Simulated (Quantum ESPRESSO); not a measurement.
# Tuning a hybrid functional on GaP

How does the gap of GaP depend on the share of exact exchange in a hybrid functional?

Calculated with Quantum ESPRESSO 7.5; DFT PBE, scalar-relativistic, plane waves, PseudoDojo norm-conserving pseudopotentials, table sr-pbe-0.4.1-standard, in the first sound run; inputs show where later runs differ.

### Step 1. Starting point

The structure is cubic, space group F-43m (No. 216). Conventional cell: a = 5.451 Å, b = 5.451 Å, c = 5.451 Å, α = 90.00°, β = 90.00°, γ = 90.00°. Nearest to Ga lie 4 P at 2.36 Å. P has 4 Ga at 2.36 Å nearest. Farther neighbours are not listed.

### Step 2. Ground state

The semilocal ground state, on a finer mesh, as the point of departure.

File scf.in:

```
&control
   calculation = 'scf'
   prefix = 'x'
   outdir = './tmp'
   pseudo_dir = './pseudo'
   tprnfor = .true.
   tstress = .true.
/
&system
   ibrav = 0
   nat = 2
   ntyp = 2
   ecutwfc = 80.0
   occupations = 'fixed'
   nbnd = 11
/
&electrons
   conv_thr = 1.0d-12
   mixing_beta = 0.7
   electron_maxstep = 100
/
ATOMIC_SPECIES
 Ga     69.7230  Ga.upf
 P      30.9738  P.upf
CELL_PARAMETERS angstrom
     0.000000000    2.725250000    2.725250000
     2.725250000    0.000000000    2.725250000
     2.725250000    2.725250000    0.000000000
ATOMIC_POSITIONS crystal
 Ga     0.000000000   0.000000000   0.000000000
 P      0.750000000   0.750000000   0.750000000
K_POINTS automatic
 8 8 8 0 0 0
```

Command:

```sh
> OMP_NUM_THREADS=1 mpirun -n 4 pw.x -nk 4 -in scf.in > scf.out
```

Output:

```text
Program PWSCF v.7.5

     This program is part of the open-source Quantum ESPRESSO suite
     for quantum simulation of materials; please cite
         "P. Giannozzi et al., J. Phys.:Condens. Matter 21 395502 (2009);
         "P. Giannozzi et al., J. Phys.:Condens. Matter 29 465901 (2017);
         "P. Giannozzi et al., J. Chem. Phys. 152 154105 (2020);
     in publications or presentations arising from this work. More details at

     Message from routine setup:
     using ibrav=0 with symmetry is DISCOURAGED, use correct ibrav instead

     G-vector sticks info
     --------------------
     sticks:   dense  smooth     PW     G-vecs:    dense   smooth      PW
     Sum        1159    1159    349                26469    26469    4279

     Using Slab Decomposition

     bravais-lattice index     =            0
     lattice parameter (alat)  =       7.2832  a.u.
     unit-cell volume          =     273.1780 (a.u.)^3
     number of atoms/cell      =            2
     number of atomic types    =            2
     number of electrons       =        18.00
     number of Kohn-Sham states=           11
     kinetic-energy cutoff     =      80.0000  Ry
     charge density cutoff     =     320.0000  Ry
     scf convergence threshold =      1.0E-12
     mixing beta               =       0.7000
     number of iterations used =            8  plain     mixing
     Exchange-correlation= PBE
                           (   1   4   3   4   0   0   0)

     celldm(1)=   7.283166  celldm(2)=   0.000000  celldm(3)=   0.000000
     celldm(4)=   0.000000  celldm(5)=   0.000000  celldm(6)=   0.000000

     crystal axes: (cart. coord. in units of alat)
               a(1) = (   0.000000   0.707107   0.707107 )
               a(2) = (   0.707107   0.000000   0.707107 )
               a(3) = (   0.707107   0.707107   0.000000 )

     reciprocal axes: (cart. coord. in units 2 pi/alat)
               b(1) = ( -0.707107  0.707107  0.707107 )
               b(2) = (  0.707107 -0.707107  0.707107 )
               b(3) = (  0.707107  0.707107 -0.707107 )

     PseudoPot. # 1 for Ga read from file:
     ./pseudo/Ga.upf
     Pseudo is Norm-conserving + core correction, Zval = 13.0
     Using radial grid of 1902 points,  6 beta functions with:
                l(1) =   0
                l(2) =   0
                l(3) =   1
                l(4) =   1
                l(5) =   2
                l(6) =   2

     PseudoPot. # 2 for P  read from file:
     ./pseudo/P.upf
     Pseudo is Norm-conserving + core correction, Zval =  5.0
     Using radial grid of 1298 points,  6 beta functions with:
                l(1) =   0
                l(2) =   0
                l(3) =   1
                l(4) =   1
                l(5) =   2
                l(6) =   2

     atomic species   valence    mass     pseudopotential
     Ga               13.00    69.72300     Ga( 1.00)
     P                 5.00    30.97380     P ( 1.00)

     24 Sym. Ops. (no inversion) found

   Cartesian axes

     site n.     atom                  positions (alat units)
         1        Ga     tau(   1) = (   0.0000000   0.0000000   0.0000000  )
         2        P      tau(   2) = (   1.0606602   1.0606602   1.0606602  )

     number of k points=    29
                       cart. coord. in units 2pi/alat
        k(    1) = (   0.0000000   0.0000000   0.0000000), wk =   0.0039062
        k(    2) = (   0.0883883   0.0883883  -0.0883883), wk =   0.0312500
        k(    3) = (   0.1767767   0.1767767  -0.1767767), wk =   0.0312500
        k(    4) = (   0.2651650   0.2651650  -0.2651650), wk =   0.0312500
        k(    5) = (  -0.3535534  -0.3535534   0.3535534), wk =   0.0156250
        k(    6) = (   0.1767767   0.0000000   0.0000000), wk =   0.0234375
        k(    7) = (   0.2651650   0.0883883  -0.0883883), wk =   0.0937500
        k(    8) = (   0.3535534   0.1767767  -0.1767767), wk =   0.0937500
        k(    9) = (  -0.2651650  -0.4419417   0.4419417), wk =   0.0937500
        k(   10) = (  -0.1767767  -0.3535534   0.3535534), wk =   0.0937500
        k(   11) = (  -0.0883883  -0.2651650   0.2651650), wk =   0.0937500
        k(   12) = (   0.0000000  -0.1767767   0.1767767), wk =   0.0468750
        k(   13) = (   0.3535534   0.0000000   0.0000000), wk =   0.0234375
        k(   14) = (   0.4419417   0.0883883  -0.0883883), wk =   0.0937500
        k(   15) = (  -0.1767767  -0.5303301   0.5303301), wk =   0.0937500
        k(   16) = (  -0.0883883  -0.4419417   0.4419417), wk =   0.0937500
[...]
k(   22) = (   0.3535534   0.1767767   0.0000000), wk =   0.0937500
        k(   23) = (  -0.2651650  -0.4419417   0.6187184), wk =   0.1875000
        k(   24) = (  -0.1767767  -0.3535534   0.5303301), wk =   0.0937500
        k(   25) = (  -0.1767767  -0.5303301   0.7071068), wk =   0.0937500
        k(   26) = (  -0.0883883  -0.4419417   0.6187184), wk =   0.1875000
        k(   27) = (   0.0000000  -0.3535534   0.5303301), wk =   0.0937500
        k(   28) = (  -0.7071068   0.1767767  -0.0000000), wk =   0.0468750
        k(   29) = (  -0.7071068   0.3535534   0.0000000), wk =   0.0234375

     Dense  grid:    26469 G-vectors     FFT dimensions: (  45,  45,  45)

     Initial potential from superposition of free atoms

     starting charge      17.9972, renormalised to      18.0000
     Starting wfcs are   13 randomized atomic wfcs

     per-process dynamical memory:    25.7 Mb

     Self-consistent Calculation

     iteration #  1     ecut=    80.00 Ry     beta= 0.70
     Davidson diagonalization with overlap
     ethr =  1.00E-02,  avg # of iterations =  3.7

     Threshold (ethr) on eigenvalues was too large:
     Diagonalizing with lowered threshold

     Davidson diagonalization with overlap
     ethr =  4.03E-04,  avg # of iterations =  2.0

     total energy              =    -166.83810563 Ry
     estimated scf accuracy    <       0.07328059 Ry

     iteration #  2     ecut=    80.00 Ry     beta= 0.70
     Davidson diagonalization with overlap
     ethr =  4.07E-04,  avg # of iterations =  2.3

     total energy              =    -166.85439097 Ry
     estimated scf accuracy    <       0.01484006 Ry

     iteration #  3     ecut=    80.00 Ry     beta= 0.70
     Davidson diagonalization with overlap
     ethr =  8.24E-05,  avg # of iterations =  2.2

     total energy              =    -166.85725707 Ry
     estimated scf accuracy    <       0.00045016 Ry

     iteration #  4     ecut=    80.00 Ry     beta= 0.70
     Davidson diagonalization with overlap
     ethr =  2.50E-06,  avg # of iterations =  5.0

     total energy              =    -166.85728963 Ry
     estimated scf accuracy    <       0.00004017 Ry

     iteration #  5     ecut=    80.00 Ry     beta= 0.70
     Davidson diagonalization with overlap
     ethr =  2.23E-07,  avg # of iterations =  2.0

     total energy              =    -166.85729883 Ry
     estimated scf accuracy    <       0.00000015 Ry

     iteration #  6     ecut=    80.00 Ry     beta= 0.70
     Davidson diagonalization with overlap
     ethr =  8.35E-10,  avg # of iterations =  5.3

     total energy              =    -166.85729914 Ry
     estimated scf accuracy    <       0.00000013 Ry

     iteration #  7     ecut=    80.00 Ry     beta= 0.70
     Davidson diagonalization with overlap
     ethr =  7.07E-10,  avg # of iterations =  2.3

     total energy              =    -166.85729919 Ry
     estimated scf accuracy    <       0.00000003 Ry

     iteration #  8     ecut=    80.00 Ry     beta= 0.70
     Davidson diagonalization with overlap
     ethr =  1.39E-10,  avg # of iterations =  1.4

     total energy              =    -166.85729919 Ry
     estimated scf accuracy    <          3.7E-09 Ry

     iteration #  9     ecut=    80.00 Ry     beta= 0.70
     Davidson diagonalization with overlap
     ethr =  2.05E-11,  avg # of iterations =  2.4

     total energy              =    -166.85729919 Ry
     estimated scf accuracy    <          2.4E-11 Ry

     iteration # 10     ecut=    80.00 Ry     beta= 0.70
     Davidson diagonalization with overlap
     ethr =  1.32E-13,  avg # of iterations =  4.6

     total energy              =    -166.85729919 Ry
     estimated scf accuracy    <          8.1E-11 Ry

     iteration # 11     ecut=    80.00 Ry     beta= 0.70
     Davidson diagonalization with overlap
     ethr =  1.32E-13,  avg # of iterations =  2.5

     total energy              =    -166.85729919 Ry
     estimated scf accuracy    <          1.6E-12 Ry

     iteration # 12     ecut=    80.00 Ry     beta= 0.70
     Davidson diagonalization with overlap
     ethr =  1.00E-13,  avg # of iterations =  1.5

     End of self-consistent calculation

          k = 0.0000 0.0000 0.0000 (  3287 PWs)   bands (ev):

    -6.9515  -6.9515  -6.9515  -6.8542  -6.8542  -4.8798   7.6130   7.6130
     7.6130   9.4313  11.5042

          k = 0.0884 0.0884-0.0884 (  3311 PWs)   bands (ev):

    -6.9651  -6.9468  -6.9468  -6.8542  -6.8542  -4.6775   5.9843   7.3838
     7.3838  10.0596  11.8531

          k = 0.1768 0.1768-0.1768 (  3317 PWs)   bands (ev):

    -6.9951  -6.9369  -6.9369  -6.8529  -6.8529  -4.1046   3.7380   6.9515
     6.9515   9.7681  12.3580

          k = 0.2652 0.2652-0.2652 (  3305 PWs)   bands (ev):

    -7.0221  -6.9293  -6.9293  -6.8490  -6.8490  -3.3057   1.8468   6.6168
     6.6168   9.4132  12.4031

          k =-0.3536-0.3536 0.3536 (  3316 PWs)   bands (ev):

    -7.0327  -6.9270  -6.9270  -6.8466  -6.8466  -2.8162   0.9825   6.4963
     6.4963   9.2841  12.3322

          k = 0.1768 0.0000 0.0000 (  3299 PWs)   bands (ev):

    -6.9739  -6.9424  -6.9424  -6.8582  -6.8510  -4.6104   6.0628   6.9666
     6.9666  10.5865  11.1141

          k = 0.2652 0.0884-0.0884 (  3311 PWs)   bands (ev):

    -6.9975  -6.9339  -6.9319  -6.8613  -6.8480  -4.1599   4.3340   6.4802
     6.5120  10.5527  11.5282

          k = 0.3536 0.1768-0.1768 (  3300 PWs)   bands (ev):

    -7.0212  -6.9274  -6.9233  -6.8594  -6.8451  -3.4182   2.4294   5.9377
     6.1908  10.3426  12.0386

          k =-0.2652-0.4419 0.4419 (  3300 PWs)   bands (ev):

    -7.0340  -6.9246  -6.9204  -6.8534  -6.8453  -2.7374   1.1769   5.5047
     6.1845  10.1955  12.0959

          k =-0.1768-0.3536 0.3536 (  3291 PWs)   bands (ev):

    -7.0300  -6.9250  -6.9228  -6.8507  -6.8492  -2.9142   1.4750   5.3509
     6.4534  10.2658  12.2865

          k =-0.0884-0.2652 0.2652 (  3310 PWs)   bands (ev):

    -7.0107  -6.9307  -6.9289  -6.8564  -6.8494  -3.6891   3.0310   5.5530
     6.9112  10.5259  12.5300

          k = 0.0000-0.1768 0.1768 (  3303 PWs)   bands (ev):

    -6.9845  -6.9414  -6.9373  -6.8570  -6.8514  -4.3511   4.8414   6.2675
     7.3439  10.6306  12.0063

          k = 0.3536 0.0000 0.0000 (  3327 PWs)   bands (ev):

    -7.0185  -6.9198  -6.9198  -6.8702  -6.8434  -3.8435   3.9395   5.9324
     5.9324   9.7984  11.3347

          k = 0.4419 0.0884-0.0884 (  3311 PWs)   bands (ev):

    -7.0368  -6.9118  -6.9091  -6.8736  -6.8401  -3.2116   2.6572   5.2109
     5.5994   9.9366  11.2683

          k =-0.1768-0.5303 0.5303 (  3295 PWs)   bands (ev):

    -7.0442  -6.9129  -6.9050  -6.8686  -6.8415  -2.4946   1.4862   4.3814
     5.5833  10.0763  12.5409

          k =-0.0884-0.4419 0.4419 (  3284 PWs)   bands (ev):

    -7.0400  -6.9176  -6.9080  -6.8597  -6.8486  -2.3664   1.3194   3.9439
     5.8850  10.3423  13.2646

          k = 0.0000-0.3536 0.3536 (  3310 PWs)   bands (ev):

[...]
k = 0.5303-0.0000 0.0000 (  3302 PWs)   bands (ev):

[...]
k =-0.0884-0.6187 0.6187 (  3295 PWs)   bands (ev):

[...]
k = 0.0000-0.5303 0.5303 (  3282 PWs)   bands (ev):

[...]
k =-0.7071 0.0000 0.0000 (  3306 PWs)   bands (ev):

[...]
k = 0.3536 0.1768 0.0000 (  3314 PWs)   bands (ev):

    -7.0183  -6.9249  -6.9210  -6.8649  -6.8451  -3.6173   3.2647   5.2189
     6.3454  10.9037  11.7061

          k =-0.2652-0.4419 0.6187 (  3296 PWs)   bands (ev):

    -7.0336  -6.9213  -6.9120  -6.8626  -6.8451  -2.8648   1.9131   4.5785
     5.8933  11.0851  12.0619

          k =-0.1768-0.3536 0.5303 (  3298 PWs)   bands (ev):

    -7.0393  -6.9208  -6.9088  -6.8590  -6.8468  -2.4109   1.1981   4.4219
     5.6809  11.0684  11.9146

          k =-0.1768-0.5303 0.7071 (  3311 PWs)   bands (ev):

    -7.0485  -6.9075  -6.8991  -6.8754  -6.8393  -2.5716   1.7918   4.5529
     5.1256  10.4457  11.0882

          k =-0.0884-0.4419 0.6187 (  3298 PWs)   bands (ev):

    -7.0490  -6.9117  -6.8958  -6.8700  -6.8435  -2.0476   1.1922   3.9005
     4.9410  10.8434  12.4925

          k = 0.0000-0.3536 0.5303 (  3293 PWs)   bands (ev):

    -7.0428  -6.9172  -6.9002  -6.8643  -6.8475  -2.2307   1.3943   3.7481
     5.2978  11.2338  13.1048

          k =-0.7071 0.1768-0.0000 (  3296 PWs)   bands (ev):

    -7.0599  -6.8990  -6.8918  -6.8782  -6.8377  -1.8733   0.9580   4.4514
     4.5256  10.3833  10.5565

          k =-0.7071 0.3536 0.0000 (  3268 PWs)   bands (ev):

    -7.0495  -6.9131  -6.8924  -6.8688  -6.8454  -1.8267   1.0686   4.0399
     4.1958  12.3172  12.4757

     highest occupied, lowest unoccupied level (ev):     7.6130    9.2577

!    total energy              =    -166.85729919 Ry
     estimated scf accuracy    <          3.5E-13 Ry

     The total energy is the sum of the following terms:
     one-electron contribution =     -76.59651753 Ry
     hartree contribution      =      52.24377611 Ry
     xc contribution           =     -46.02693388 Ry
     ewald contribution        =     -96.47762389 Ry

     convergence has been achieved in  12 iterations

     Forces acting on atoms (cartesian axes, Ry/au):

     atom    1 type  1   force =    -0.00000000    0.00000000   -0.00000000
     atom    2 type  2   force =     0.00000000   -0.00000000    0.00000000

     Total force =     0.000000     Total SCF correction =     0.000000

     Computing stress (Cartesian axis) and pressure

          total   stress  (Ry/bohr**3)                   (kbar)     P=       25.81
   0.00017548  -0.00000000  -0.00000000           25.81       -0.00       -0.00
  -0.00000000   0.00017548  -0.00000000           -0.00       25.81       -0.00
  -0.00000000  -0.00000000   0.00017548           -0.00       -0.00       25.81

     Writing all to output data dir ./tmp/x.save/ :
     XML data file, charge density, pseudopotentials, collected wavefunctions

   JOB DONE.
```

It took 9.6 s on 4 MPI ranks of Arm Neoverse V1, shared host; peak memory 0.08 GiB.

This step gave:

| Quantity | Value |
| --- | --- |
| free energy | -2270.2092 eV |
| energy per atom | -1135.1046 eV |
| volume per atom | 20.24 Å³ |
| pressure | 2.581 GPa |
| gap on the ground-state mesh | 1.645 eV |

At this level the gap is 1.64 eV on the k-mesh of the self-consistent run, which can miss the band edges.

(Part 1 of 3 ends here.)

[Launcher and loader lines and one remark on files are left out of these logs.]

[Logs are printed without paths, hosts, clocks, repeated set-up lines and the standing remarks that a program may print on its own settings, such as how far it seeks lower states.]

[Hosts, paths, dates, database ids (printed as entryN), source tags and the programs' standing remarks are cut or masked in the printed files.]
